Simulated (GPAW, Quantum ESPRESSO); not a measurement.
**B K-edge XANES of MgB2 (P6/mmm)**

Do two independent programs agree on the B K edge of MgB2 (P6/mmm)? The same cell and functional are run with XSpectra and with GPAW.

Main program and level: Quantum ESPRESSO 7.5; core-hole supercells, plane-wave PAW PBE (first program; GPAW 26.7.0 follows as the second).

An experiment to compare with: “Measuring the Hole State Anisotropy in MgB2 by Electron Energy-Loss Spectroscopy” (2002, arxiv:cond-mat/0211295). The boron K-edge near-edge structure of individual grains in polycrystalline MgB2 was measured by electron energy-loss spectroscopy in two crystal orientations. The spectra were separated into polarised components and compared with multiple-scattering and density functional calculations to distinguish the in-plane and out-of-plane boron p hole states. It reports B K-edge features by EELS, polarised components separated from two orientations on single grains in polycrystalline bulk; the values are set beside the results at the end.

Most raw output is cut from this account.

## Step 1: Starting point

The structure is hexagonal, space group P6/mmm (No. 191). The conventional cell has a = 3.085 Å, b = 3.085 Å, c = 3.523 Å, α = 90.00°, β = 90.00°, γ = 120.00°. Nearest to Mg lie 12 B at 2.51 Å. Nearest to B lie 3 B at 1.78 Å and 6 Mg at 2.51 Å. Farther neighbours are not listed.

## Step 2: Ground state of the crystal (Quantum ESPRESSO)

The ground state comes first: it tells whether the system has a gap, which decides how the excited electron is treated.

The PAW data sets are made with ld1.x, with reconstruction data.

File scf.in:

```
&control
   calculation='scf', prefix='x', pseudo_dir='../pp', outdir='tmp', tprnfor=.true.
/
&system
   ibrav=0, nat=3, ntyp=3, nbnd=12
   ecutwfc=58, ecutrho=430
   occupations='smearing', smearing='mv', degauss=0.015
/
&electrons
   conv_thr=3.0e-08, electron_maxstep=120
   mixing_beta=0.5
/
ATOMIC_SPECIES
Mg 1.0 Mg.pbe-spnl-kjpaw.UPF
B3 1.0 B.pbe-n-kjpaw.UPF
B 1.0 B.pbe-n-kjpaw.UPF
CELL_PARAMETERS angstrom
  3.08500000 0.00000000 0.00000000
  -1.54250000 2.67168837 0.00000000
  0.00000000 0.00000000 3.52300000
ATOMIC_POSITIONS crystal
Mg   0.00000000 0.00000000 0.00000000
B3   0.66666667 0.33333333 0.50000000
B    0.33333333 0.66666667 0.50000000
K_POINTS automatic
10 10 8 0 0 0
```

Launch:

```console
OMP_NUM_THREADS=1 mpirun --oversubscribe --bind-to none -np 4 pw.x -nk 4 -in scf.in > scf.out
```

Run time: 5.2 s. Hardware: 4 MPI ranks of Intel Xeon 6975P-C (Granite Rapids), shared host; peak memory 0.07 GiB; 20 s of CPU time.

Absorbing atoms carry a label of their own (element plus a letter or digit), as the spectrum program needs them as separate species.

The mesh shows no gap, so the system is treated as a metal and the core electron is put at the Fermi level (neutral cell).

## Step 3: Spectrum without a core hole, B atom 2 (Quantum ESPRESSO)

This cheap baseline ignores the attraction of the hole: it shows the absorber's empty states as they are in the ground state.

The absorber has 3 B at 1.78 Å (trigonal planar, site symmetry -6m2).

File xspectra.in:

```
&input_xspectra
   calculation='xanes_dipole', edge='K'
   prefix='x', outdir='tmp', xiabs=2, xe0=9.0461
   xonly_plot=.false., x_save_file='xanes.sav'
   xniter=3000, xcheck_conv=20, xerror=0.005
   xcoordcrys=.false., xepsilon(1)=1, xepsilon(2)=0, xepsilon(3)=0
/
&plot
   xnepoint=413, xemin=-10, xemax=45, terminator=.true., cut_occ_states=.true.
   xgamma=0.4
/
&pseudos
   filecore='../B.wfc'
/
&cut_occ
   cut_desmooth=0.1, cut_stepl=0.05, cut_stepu=0.05, cut_ierror=1e-5
/
11 11 8 0 0 0
```

Launch:

```console
OMP_NUM_THREADS=1 mpirun --oversubscribe --bind-to none -np 4 xspectra.x -nk 4 -in xspectra.in > xspectra.out
```

Elapsed: 63 s, on 4 MPI ranks; peak memory 0.11 GiB; 4.1 min of CPU time.

The B K spectrum, B atom 2, no core hole (energy from the energy zero of the input (xe0, at the border of filled and empty states); intensity scaled to a mean of 1 over the first 20 eV; the points at xe0, where the cut of filled states can leave a spike, are interpolated; polarised curves are means over the symmetry-equivalent atoms):

| E (eV) | isotropic | ε ⊥ c | ε ∥ c |
| --- | --- | --- | --- |
| -2.0 | 0.03 | 0.03 | 0.05 |
| -1.4 | 0.05 | 0.04 | 0.07 |
| -0.8 | 0.08 | 0.06 | 0.12 |
| -0.2 | 0.22 | 0.17 | 0.32 |
| 0.4 | 0.42 | 0.28 | 0.69 |
| 1.0 | 0.30 | 0.13 | 0.65 |
| 1.6 | 0.29 | 0.09 | 0.71 |
| 2.2 | 0.35 | 0.09 | 0.86 |
| 2.8 | 0.36 | 0.10 | 0.88 |
| 3.4 | 0.40 | 0.13 | 0.93 |
| 4.0 | 0.39 | 0.17 | 0.84 |
| 4.6 | 0.44 | 0.23 | 0.85 |
| 5.2 | 0.54 | 0.37 | 0.88 |
| 5.8 | 0.73 | 0.62 | 0.96 |
| 6.4 | 0.92 | 0.91 | 0.95 |
| 7.0 | 0.99 | 0.92 | 1.11 |
| 7.6 | 0.92 | 0.84 | 1.09 |
| 8.2 | 1.01 | 0.94 | 1.16 |
| 8.8 | 1.05 | 0.96 | 1.23 |
| 9.4 | 0.96 | 0.83 | 1.23 |
| 10.0 | 1.00 | 0.89 | 1.23 |
| 10.6 | 1.20 | 1.15 | 1.30 |
| 11.2 | 1.19 | 1.05 | 1.47 |
| 11.8 | 1.05 | 0.92 | 1.31 |
| 12.4 | 1.23 | 1.11 | 1.47 |
| 13.0 | 1.43 | 1.39 | 1.49 |
| 13.6 | 1.34 | 1.30 | 1.43 |
| 14.2 | 1.19 | 1.36 | 0.85 |
| 14.8 | 1.42 | 1.78 | 0.69 |
| 15.4 | 1.44 | 1.75 | 0.82 |
| 16.0 | 1.63 | 1.86 | 1.17 |
| 16.6 | 2.03 | 2.53 | 1.01 |
| 17.2 | 1.84 | 2.41 | 0.71 |
| 17.8 | 1.88 | 2.48 | 0.66 |
| 18.4 | 1.47 | 1.87 | 0.66 |
| 19.0 | 1.07 | 1.30 | 0.59 |
| 19.6 | 0.75 | 0.77 | 0.70 |
| 20.2 | 0.82 | 0.77 | 0.92 |
| 20.8 | 0.94 | 0.80 | 1.22 |
| 21.4 | 1.01 | 0.80 | 1.44 |
| 22.0 | 1.13 | 0.85 | 1.69 |
| 22.6 | 1.13 | 0.86 | 1.68 |
| 23.2 | 1.02 | 0.76 | 1.53 |
| 23.8 | 0.93 | 0.73 | 1.32 |
| 24.4 | 0.73 | 0.66 | 0.88 |
| 25.0 | 0.60 | 0.62 | 0.55 |
| 25.6 | 0.45 | 0.49 | 0.37 |
| 26.2 | 0.44 | 0.49 | 0.35 |
| 26.8 | 0.44 | 0.48 | 0.36 |
| 27.4 | 0.44 | 0.46 | 0.40 |
| 28.0 | 0.52 | 0.54 | 0.49 |
| 28.6 | 0.63 | 0.68 | 0.53 |
| 29.2 | 0.64 | 0.74 | 0.45 |
| 29.8 | 0.72 | 0.83 | 0.49 |
| 30.4 | 0.90 | 1.06 | 0.58 |
| 31.0 | 0.77 | 0.89 | 0.53 |
| 31.6 | 0.58 | 0.62 | 0.49 |

Main maxima below 24 eV (height): 0.4 eV (0.42), 8.6 eV (1.06), 10.8 eV (1.25), 13.2 eV (1.46), 16.7 eV (2.04), 17.8 eV (1.88) and 22.2 eV (1.15). A K edge sees empty p states on the absorber.

## Step 4: Another broadening

The final state's lifetime shortens with energy, so measured features broaden above the edge; the saved Lanczos coefficients are redrawn with a width that grows.

File xspectra_plot.in:

```
&input_xspectra
   calculation='xanes_dipole', edge='K'
   prefix='x', outdir='tmp', xiabs=2, xe0=9.0461
   xonly_plot=.true., x_save_file='xanes.sav'
   xniter=3000, xcheck_conv=20, xerror=0.005
   xcoordcrys=.false., xepsilon(1)=1, xepsilon(2)=0, xepsilon(3)=0
/
&plot
   xnepoint=413, xemin=-10, xemax=45, terminator=.true., cut_occ_states=.true.
   gamma_mode='variable', gamma_energy(1)=4, gamma_energy(2)=25, gamma_value(1)=0.3, gamma_value(2)=2.5
/
&pseudos
   filecore='../B.wfc'
/
&cut_occ
   cut_desmooth=0.1, cut_stepl=0.05, cut_stepu=0.05, cut_ierror=1e-5
/
11 11 8 0 0 0
```

Launch:

```console
OMP_NUM_THREADS=1 xspectra.x -in xspectra_plot.in > xspectra_plot.out
```

It took 17 s on 1 MPI rank; peak memory 0.1 GiB.

With a Lorentzian half width 0.3 eV up to 4 eV, rising linearly to 2.5 eV at 25 eV, the maxima are 0.4 eV (0.51), 2.0 eV (0.41), 3.2 eV (0.44) and 16.7 eV (1.56).

## Step 5: Reference energy of the supercell (Quantum ESPRESSO)

The photon energy needs a difference of total energies, so the cell and mesh of the coming hole run are first run without a hole.

File scf.in:

```
&control
   calculation='scf', prefix='x', pseudo_dir='../pp', outdir='tmp', tprnfor=.true.
/
&system
   ibrav=0, nat=18, ntyp=2, nbnd=59
   ecutwfc=58, ecutrho=430
   occupations='smearing', smearing='mv', degauss=0.015
/
&electrons
   conv_thr=1.8e-07, electron_maxstep=120
   mixing_beta=0.5
/
ATOMIC_SPECIES
Mg 1.0 Mg.pbe-spnl-kjpaw.UPF
B 1.0 B.pbe-n-kjpaw.UPF
CELL_PARAMETERS angstrom
  4.62750000 2.67168837 0.00000000
  4.62750000 -2.67168837 0.00000000
  0.00000000 0.00000000 -7.04600000
ATOMIC_POSITIONS crystal
Mg   0.00000000 0.00000000 0.00000000
Mg   0.00000000 0.00000000 0.50000000
Mg   0.33333333 0.33333333 0.00000000
Mg   0.33333333 0.33333333 0.50000000
Mg   0.66666667 0.66666667 0.00000000
Mg   0.66666667 0.66666667 0.50000000
B    0.33333333 0.00000000 0.75000000
B    0.33333333 0.00000000 0.25000000
B    0.66666667 0.33333333 0.75000000
B    0.66666667 0.33333333 0.25000000
B    0.00000000 0.66666667 0.75000000
B    0.00000000 0.66666667 0.25000000
B    0.33333333 0.66666667 0.75000000
B    0.33333333 0.66666667 0.25000000
B    0.66666667 0.00000000 0.75000000
B    0.66666667 0.00000000 0.25000000
B    0.00000000 0.33333333 0.75000000
B    0.00000000 0.33333333 0.25000000
K_POINTS automatic
6 6 4 0 0 0
```

Launch:

```console
OMP_NUM_THREADS=1 mpirun --oversubscribe --bind-to none -np 4 pw.x -nk 4 -in scf.in > scf.out
```

It took 54 s on 4 MPI ranks; peak memory 0.25 GiB.

Reference energy: -40824.540 eV with the cores included.

## Step 6: The atom with a core hole (Quantum ESPRESSO)

The final state has one core electron fewer, so a PAW data set is made for an atom with that hole.

File B.pbe-n-kjpaw-1sch.ld1.in:

```
&input
   title='B', zed=5., rel=1, iswitch=3, dft='PBE',
   config='1s1 2s2 2p1'
/
&inputp
   file_pseudopw='B.pbe-n-kjpaw-1sch.UPF', author='',
   lpaw=.true.,
   pseudotype=3,
   lloc=-1,
   rcloc=1.2,
   which_augfun='PSQ',
   rmatch_augfun_nc=.true.,
   nlcc=.true.,
   new_core_ps=.true.,
   rcore=0.9,
   tm=.true.,
   zval=4,
   lgipaw_reconstruction=.true., use_paw_as_gipaw=.true.
/
4
2S  1  0  2.00  0.00  1.00  1.20  0.0
2S  1  0  0.00  3.00  1.00  1.20  0.0
2P  2  1  1.00  0.00  1.00  1.40  0.0
2P  2  1  0.00  1.50  1.00  1.40  0.0
```

Launch:

```console
ld1.x < B.pbe-n-kjpaw-1sch.ld1.in > B.pbe-n-kjpaw-1sch.ld1.out
```

Elapsed: 0.83 s, on 1 MPI rank; peak memory 0.12 GiB.

## Step 7: Supercell with XCH, B atom 2 (Quantum ESPRESSO)

The holes are 5.3 Å apart. The excited electron is kept in the cell, where it fills the lowest empty states and screens the hole.

Changes to scf.in since step 5:

```diff
@@ -4,3 +4,3 @@
 &system
-   ibrav=0, nat=18, ntyp=2, nbnd=59
+   ibrav=0, nat=18, ntyp=3, nbnd=60
    ecutwfc=58, ecutrho=430
@@ -14,2 +14,3 @@
 Mg 1.0 Mg.pbe-spnl-kjpaw.UPF
+B0 1.0 B.pbe-n-kjpaw-1sch.UPF
 B 1.0 B.pbe-n-kjpaw.UPF
@@ -26,3 +27,3 @@
 Mg   0.66666667 0.66666667 0.50000000
-B    0.33333333 0.00000000 0.75000000
+B0   0.33333333 0.00000000 0.75000000
 B    0.33333333 0.00000000 0.25000000
```

Launch:

```console
OMP_NUM_THREADS=1 mpirun --oversubscribe --bind-to none -np 4 pw.x -nk 4 -in scf.in > scf.out
```

The job ended after 74 s (4 MPI ranks; peak memory 0.25 GiB; 4.9 min of CPU time).

Energy with the hole: -40632.517 eV, cores included.

## Step 8: Spectrum with XCH, B atom 2 (Quantum ESPRESSO)

The Lanczos recursion gives the spectrum without computing empty bands; each polarisation needs a run of its own on the full k mesh. xe0 is set between filled and empty states, and states below it are cut, here at the Fermi level, which holds the excited electron. The file of filecore holds the core orbital, taken from the hole-free data set.

Changes to xspectra.in since step 3:

```diff
@@ -2,3 +2,3 @@
    calculation='xanes_dipole', edge='K'
-   prefix='x', outdir='tmp', xiabs=2, xe0=9.0461
+   prefix='x', outdir='tmp', xiabs=2, xe0=9.0763
    xonly_plot=.false., x_save_file='xanes.sav'
@@ -17,2 +17,2 @@
 /
-11 11 8 0 0 0
+7 7 4 0 0 0
```

xspectra_1.in, as its differences from xspectra.in of step 8:

```diff
@@ -5,3 +5,3 @@
    xniter=3000, xcheck_conv=20, xerror=0.005
-   xcoordcrys=.false., xepsilon(1)=1, xepsilon(2)=0, xepsilon(3)=0
+   xcoordcrys=.false., xepsilon(1)=0, xepsilon(2)=0, xepsilon(3)=1
 /
```

Launch:

```console
OMP_NUM_THREADS=1 mpirun --oversubscribe --bind-to none -np 4 xspectra.x -nk 4 -in xspectra.in > xspectra.out
```

Run time: 11 min. Hardware: 4 MPI ranks; peak memory 0.17 GiB.

The B K spectrum, B atom 2, excited-electron core hole (neutral cell) (energy from the energy zero of the input (xe0, at the border of filled and empty states); intensity scaled to a mean of 1 over the first 20 eV; the points at xe0, where the cut of filled states can leave a spike, are interpolated; polarised curves are means over the symmetry-equivalent atoms):

| E (eV) | isotropic | ε ⊥ c | ε ∥ c |
| --- | --- | --- | --- |
| -2.0 | 0.04 | 0.02 | 0.07 |
| -1.5 | 0.05 | 0.03 | 0.09 |
| -1.0 | 0.07 | 0.03 | 0.14 |
| -0.5 | 0.11 | 0.04 | 0.25 |
| 0.0 | 0.23 | 0.05 | 0.60 |
| 0.5 | 0.36 | 0.06 | 0.95 |
| 1.0 | 0.35 | 0.07 | 0.92 |
| 1.5 | 0.42 | 0.08 | 1.09 |
| 2.0 | 0.49 | 0.11 | 1.26 |
| 2.5 | 0.48 | 0.13 | 1.16 |
| 3.0 | 0.53 | 0.18 | 1.22 |
| 3.5 | 0.54 | 0.28 | 1.04 |
| 4.0 | 0.58 | 0.41 | 0.93 |
| 4.5 | 0.75 | 0.63 | 1.01 |
| 5.0 | 1.07 | 1.02 | 1.17 |
| 5.5 | 1.38 | 1.42 | 1.29 |
| 6.0 | 1.46 | 1.60 | 1.19 |
| 6.5 | 1.37 | 1.39 | 1.32 |
| 7.0 | 1.30 | 1.33 | 1.23 |
| 7.5 | 1.15 | 1.16 | 1.14 |
| 8.0 | 1.32 | 1.34 | 1.28 |
| 8.5 | 1.34 | 1.34 | 1.33 |
| 9.0 | 1.30 | 1.37 | 1.16 |
| 9.5 | 1.38 | 1.52 | 1.09 |
| 10.0 | 1.49 | 1.65 | 1.17 |
| 10.5 | 1.50 | 1.57 | 1.35 |
| 11.0 | 1.41 | 1.55 | 1.13 |
| 11.5 | 1.22 | 1.33 | 0.99 |
| 12.0 | 1.34 | 1.44 | 1.12 |
| 12.5 | 1.49 | 1.70 | 1.07 |
| 13.0 | 1.49 | 1.77 | 0.92 |
| 13.5 | 1.34 | 1.67 | 0.66 |
| 14.0 | 1.11 | 1.43 | 0.49 |
| 14.5 | 0.96 | 1.20 | 0.46 |
| 15.0 | 1.02 | 1.24 | 0.57 |
| 15.5 | 1.35 | 1.57 | 0.93 |
| 16.0 | 1.29 | 1.54 | 0.80 |
| 16.5 | 1.03 | 1.25 | 0.59 |
| 17.0 | 0.98 | 1.20 | 0.52 |
| 17.5 | 0.98 | 1.20 | 0.53 |
| 18.0 | 0.76 | 0.87 | 0.56 |
| 18.5 | 0.49 | 0.46 | 0.55 |
| 19.0 | 0.40 | 0.31 | 0.59 |
| 19.5 | 0.45 | 0.30 | 0.75 |
| 20.0 | 0.60 | 0.37 | 1.05 |
| 20.5 | 0.71 | 0.45 | 1.23 |
| 21.0 | 0.70 | 0.47 | 1.16 |
| 21.5 | 0.69 | 0.50 | 1.06 |
| 22.0 | 0.72 | 0.54 | 1.06 |
| 22.5 | 0.65 | 0.53 | 0.89 |
| 23.0 | 0.52 | 0.43 | 0.72 |
| 23.5 | 0.48 | 0.39 | 0.65 |
| 24.0 | 0.47 | 0.43 | 0.53 |
| 24.5 | 0.39 | 0.40 | 0.35 |
| 25.0 | 0.33 | 0.36 | 0.26 |
| 25.5 | 0.29 | 0.34 | 0.21 |
| 26.0 | 0.31 | 0.35 | 0.21 |
| 26.5 | 0.32 | 0.35 | 0.25 |
| 27.0 | 0.35 | 0.38 | 0.28 |
| 27.5 | 0.40 | 0.43 | 0.32 |
| 28.0 | 0.44 | 0.47 | 0.37 |
| 28.5 | 0.48 | 0.52 | 0.41 |
| 29.0 | 0.56 | 0.65 | 0.40 |
| 29.5 | 0.60 | 0.71 | 0.37 |
| 30.0 | 0.63 | 0.74 | 0.41 |
| 30.5 | 0.58 | 0.63 | 0.46 |
| 31.0 | 0.44 | 0.45 | 0.41 |
| 31.5 | 0.41 | 0.39 | 0.45 |
| 32.0 | 0.41 | 0.37 | 0.49 |

Main maxima below 24 eV (height): 6.0 eV (1.46), 8.3 eV (1.37), 10.3 eV (1.53), 12.8 eV (1.52), 15.8 eV (1.40) and 22.0 eV (0.72). 

The total-energy difference is 192.02 eV. One term is added: -5.59 eV, since the hole is spin-paired here and a spin-polarised one costs that much less in the free atom (computed apart). The photon energy is then 186.43 eV. The functional leaves an error of a few eV in such absolute values.

## Step 9: Another broadening

Changes to xspectra_plot.in since step 4:

```diff
@@ -2,3 +2,3 @@
    calculation='xanes_dipole', edge='K'
-   prefix='x', outdir='tmp', xiabs=2, xe0=9.0461
+   prefix='x', outdir='tmp', xiabs=2, xe0=9.0763
    xonly_plot=.true., x_save_file='xanes.sav'
@@ -17,2 +17,2 @@
 /
-11 11 8 0 0 0
+7 7 4 0 0 0
```

Launch:

```console
OMP_NUM_THREADS=1 xspectra.x -in xspectra_plot.in > xspectra_plot.out
```

Wall time 7.2 s (1 MPI rank); peak memory 0.04 GiB.

With a Lorentzian half width 0.3 eV up to 4 eV, rising linearly to 2.5 eV at 25 eV, the maxima are 0.5 eV (0.40), 2.0 eV (0.53), 3.2 eV (0.58), 6.0 eV (1.45) and 10.2 eV (1.40).

## Step 10: Ground state of the crystal (GPAW)

The second program starts from its own ground state, on the same cell and functional.

File scf.py:

```python
import numpy as np
from ase import Atoms
from ase.parallel import parprint, paropen
from gpaw import GPAW, PW, FermiDirac, Mixer, MixerDif, setup_paths
from gpaw.test import gen
setup_paths.insert(0, '.')
gen('B', name='nch1s', xcname='PBE', corehole=(1, 0, 0), write_xml=True)
from gpaw.mpi import world
world.barrier()

atoms = Atoms('MgB2',
    cell=[[3.085, 0, 0],
     [-1.5425, 2.67168837, 0],
     [0, 0, 3.523]],
    scaled_positions=[[0, 0, 0],
     [0.66666667, 0.33333333, 0.5],
     [0.33333333, 0.66666667, 0.5]],
    pbc=True)
atoms.calc = calc = GPAW(legacy_gpaw=True, mode=PW(500, force_complex_dtype=True), xc='PBE', setups={1: 'nch1s'},
    kpts={'size': (9, 9, 7), 'gamma': True}, occupations=FermiDirac(0.05),
    charge=0, mixer=Mixer(0.1, 5, 50), maxiter=150,
    convergence={'density': 0.0001, 'eigenstates': 1e-6}, txt='scf.txt')
energy = atoms.get_potential_energy() + calc.get_reference_energy()
ef = calc.get_fermi_level()
out = dict(energy=energy, fermi=ef, forces=atoms.get_forces().tolist())
parprint(f'all-electron energy {energy:.4f} eV, Fermi level {ef:.4f} eV')
ev = np.array([[calc.get_eigenvalues(k, s) for k in range(len(calc.get_ibz_k_points()))] for s in range(calc.get_number_of_spins())])
out['homo'], out['lumo'], out['counts'] = ev[ev < ef].max(), ev[ev > ef].min(), sorted(set((ev < ef).sum((0, 2)).tolist()))
out['filled'] = (ev[:, 0] < ef).sum(1).tolist()
import json
with paropen('out.json', 'w') as f:
    json.dump(out, f)
```

Launch:

```console
OMP_NUM_THREADS=1 mpirun -n 4 gpaw python scf.py
```

The mesh shows no gap, so the system is treated as a metal and the core electron is put at the Fermi level (neutral cell).

[end of part 1 of 3]

[Logs are printed without paths, hosts, clocks, repeated set-up lines and the standing remarks that a program may print on its own settings, such as how far it seeks lower states.]

[Hosts, paths, dates, database ids (printed as entryN), source tags and the programs' standing remarks are cut or masked in the printed files.]

[Lists of maxima count a maximum above −3 eV only where it reaches 4 % of the highest in the window and stands out from its surroundings by 2 % of it (1.5 % where it reaches 55 %); shoulders and weaker maxima are passed over, and of the rest the first, up to two pre-edge ones and the few strongest are named.]
